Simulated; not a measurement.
# A failed many-body run on HgS (P3_221)

Aim: the G0W0 gap of HgS (P3_221). The first input has a fault.

Main program and level: unnamed code; G0W0 on PBE, plane waves, PAW.

### Step 1. The structure

Symmetry: P3_221, No. 154, trigonal system. Conventional cell: a = 4.431 Å, b = 4.431 Å, c = 9.746 Å, α = 90.00°, β = 90.00°, γ = 120.00°. Hg has 2 S at 2.39 Å nearest. S has 2 Hg at 2.39 Å nearest. Farther neighbours and most contacts between anions are not listed.

Structure file:

```cif
data_structure
_symmetry_space_group_name_H-M 'P3_221'
_symmetry_Int_Tables_number 154
_cell_length_a 4.4307
_cell_length_b 4.4307
_cell_length_c 9.7456
_cell_angle_alpha 90.000
_cell_angle_beta 90.000
_cell_angle_gamma 120.000
_cell_volume 165.69
loop_
_atom_site_label
_atom_site_type_symbol
_atom_site_symmetry_multiplicity
_atom_site_Wyckoff_symbol
_atom_site_fract_x
_atom_site_fract_y
_atom_site_fract_z
_atom_site_occupancy
Hg1 Hg 3 a 0.24155 0.00000 0.66667 1
S1 S 3 b 0.54349 0.00000 0.16667 1
```

The cell and positions are those that the Materials Project relaxed with its own functionals (PBE, PBE+U or r2SCAN), kept fixed. Spin-orbit coupling is left out unless a step names it. The default PAW set here is soft_2. Its files were made with PBE.

### Step 2. First try

input.yaml reads:

```yaml
crystal:
  lattice:
    - [4.4307081365, 0.0, 0.0]
    - [-2.2153540683, 3.837105803, 0.0]
    - [0.0, 0.0, 9.745591]
  atoms:
    - { symbol: Hg, position: [0.24155, 0.0, 0.66666667] }
    - { symbol: Hg, position: [0.75845, 0.75845, 0.0] }
    - { symbol: Hg, position: [0.0, 0.24155, 0.33333333] }
    - { symbol: S, position: [0.543488, 0.0, 0.16666667] }
    - { symbol: S, position: [0.456512, 0.456512, 0.5] }
    - { symbol: S, position: [0.0, 0.543488, 0.83333333] }
kpoints:
  mp_grid: { grid: [6, 6, 2] }
hamiltonian:
  xc: pbe
scf:
  occupations: { method: fixed }
gw:
  n_empty_bands: 174
  ecut_chi: 60
  qp_bands: [v2, c2]
  qp_kpoints: band_edges
  screening: { model: contour_deformation }
  q_mesh: [7, 7, 3]
```

Run with:

```
> dft run input.yaml --threads 3 --pin off --max-ram 64512MiB --backend cuda --events-out ev --progress --plain --runs-dir out --devices 1 --max-vram 24GiB  # rebuilt from the run's record
```

Numbers of over 12 decimals in the logs are rounded to 6 here.

The log of the run:

```text
Error: 3 input errors — fix all and re-run
  1. invalid value for `gw.q_mesh`: axis 0: q-mesh dimension 7 must divide 6, the k-mesh dimension that kpoints.mp_grid.grid gives — every k−q must land on a point of the k-mesh
  2. invalid value for `gw.q_mesh`: axis 1: q-mesh dimension 7 must divide 6, the k-mesh dimension that kpoints.mp_grid.grid gives — every k−q must land on a point of the k-mesh
  3. invalid value for `gw.q_mesh`: axis 2: q-mesh dimension 3 must divide 2, the k-mesh dimension that kpoints.mp_grid.grid gives — every k−q must land on a point of the k-mesh
```

Run time: 0.12 s. Hardware: 3 threads of AMD EPYC 7R13 (Zen 3), shared host; peak memory 0.043 GiB.

**Diagnosis.**

The input was rejected at the start.

The program's message: “Error: 3 input errors — fix all and re-run”

The fault: q mesh that doesn't divide the k mesh. Each q must join two points of the k mesh.

### Step 3. A better input

G0W0 replaces the xc potential by the self-energy, built once from these orbitals. Only a window of levels is corrected, while the sums run over the empty bands that the input names.

Changes to input.yaml since step 2:

```diff
@@ -19,4 +19,4 @@
 gw:
-  n_empty_bands: 174
-  ecut_chi: 60
+  n_empty_bands: 161
+  ecut_chi: 57
   qp_bands: [v2, c2]
@@ -24,2 +24 @@
   screening: { model: contour_deformation }
-  q_mesh: [7, 7, 3]
```

The log of the run:

```text
GPUs: using 1 of 1 available (devices: 1).
[...]
device memory: the entry about to start is reckoned to put 2.6 GiB on a device that reports 65.7 GiB free (of which the cap on the GPU budget leaves the run 24.0 GiB)
GPU FFT provider: cuFFT
GPU libraries: cuBLAS 13.8.2, cuFFT 12.4.0, cuSOLVER 12.3.4
Crystal: 6 atoms, lattice volume = 165.686 Å³
Basis set: ecut = 420 eV, 3267 PW (Γ)
Bands: 47, of which v1, the nominal top of the filled ones, is band 39 counted from 1 (38 counted from 0)
Symmetry: 6 space group operations
[...]
k-points: 14 of 72 (time reversal used)
[...]
GPU buffer pool allocated for 64800 grid points (all kernels)
GPU transforms: local potential and band sums: pruned to the plane-wave sphere, on 30×30×72
[...]
SCF iter   1: F=—  HF=-44147.460538 eV  |F-HF|=—  |Δ(HF+E_count)|=         —  Δρ=1.25e-3  dr2=2.07e-3  ethr=1.77e-3  ⟨swp⟩=5.0  Hψ=2412  notcnv=0  defer=76
[...]
0    38      6.4735   -19.8649     2.8256   -16.7529  0.7374     6.1855     6.1871  root
     0    39      6.4735   -19.8649     2.8256   -16.7529  0.7374     6.1855     6.1871  root
     0    40      8.1823   -14.5419    -2.4812   -17.6580  0.7769     8.8219     8.8171  root
     0    41      9.9375    -9.7560    -3.4363   -13.7636  0.7786    10.5148    10.5088  root
     1    38      6.4852   -20.0208     2.8489   -16.8784  0.7376     6.1900     6.1917  root
     1    39      6.4852   -20.0208     2.8489   -16.8784  0.7376     6.1900     6.1917  root
     1    40      8.9604   -13.1450    -3.0439   -16.9192  0.7719     9.6991     9.6907  root
     1    41      8.9604   -13.1450    -3.0439   -16.9192  0.7719     9.6991     9.6907  root
[...]
13    38      5.1984   -18.0885     3.0831   -14.5832  0.7158     4.7699     4.7763  root
    13    39      5.9864   -18.9958     2.6843   -15.9498  0.7399     5.6218     5.6247  root
    13    40      9.5588   -10.7720    -3.3981   -14.9242  0.7703    10.3232    10.3129  root
    13    41      9.9224   -11.8559    -3.6019   -16.3139  0.7600    10.7960    10.7784  root
[key lines of the parts left out:]
SCF converged after 6 iterations
Free energy (F): -44147.461770 eV
Fermi energy:    6.485242 eV
```

The job ended after 12 s (1 × NVIDIA H100 80GB HBM3 (shared by 3 runs) with 3 threads; peak memory 1.4 GiB).

Reading the cycles: dr2 is the Hartree energy of the density residual (eV), the measure of convergence; HF is the Harris–Foulkes estimate of the energy, which meets the free energy F at convergence.

Numbers from this step:

```
bands summed                                 : 200
RPA ε∞ on this mesh (eigenvalues)            : 5.567, 5.567, 7.833
plane waves in the screening matrix          : 173
q-points in the mesh                         : 72
G0W0 gap on the mesh                         : 2.625 eV
k of the valence top                         : 0, 0, -0.5
k of the conduction bottom                   : 0, 0, 0
starting gap on the mesh                     : 1.697 eV
Z at the valence top                         : 0.7376
Z at the conduction bottom                   : 0.7769
least direct G0W0 gap on the computed points : 2.630 eV
```

The gap on the mesh goes from 1.70 eV to 2.63 eV, a correction of +0.93 eV. Between the two edge states, bare exchange in place of the xc potential would open the gap by 6.26 eV, and correlation takes back 5.33 eV.

### Step 4. Results

```
first try  : refused after 0.12 s
better run : G0W0 gap on the mesh 2.63 eV (6×6×2 mesh, 161 empty bands, screening to 57 eV)
```

**Reading.** The second run differs in: empty bands, screening cutoff (eV) and q mesh. Bands and cutoff are finite, so the gap is not at the basis limit. The miss can reach some tenths of an eV and take either sign; the mesh is an error of its own. The many-body steps are scalar-relativistic: spin-orbit coupling is not in them.

[Paths, hosts, dates, memory and timing lines, banners, echoed tables and standing remarks are left out of the program output.]

[Logs are printed without paths, hosts, clocks, repeated set-up lines and the standing remarks that a program may print on its own settings, such as how far it seeks lower states.]

[Runs of the session that timed out or met a known fault of the program may be left out.]

[Cells called generated may have been cut or substituted from an entry of the Crystallography Open Database or the Materials Project.]

[Hosts, paths, dates, database ids (printed as entryN), source tags and the programs' standing remarks are cut or masked in the printed files.]
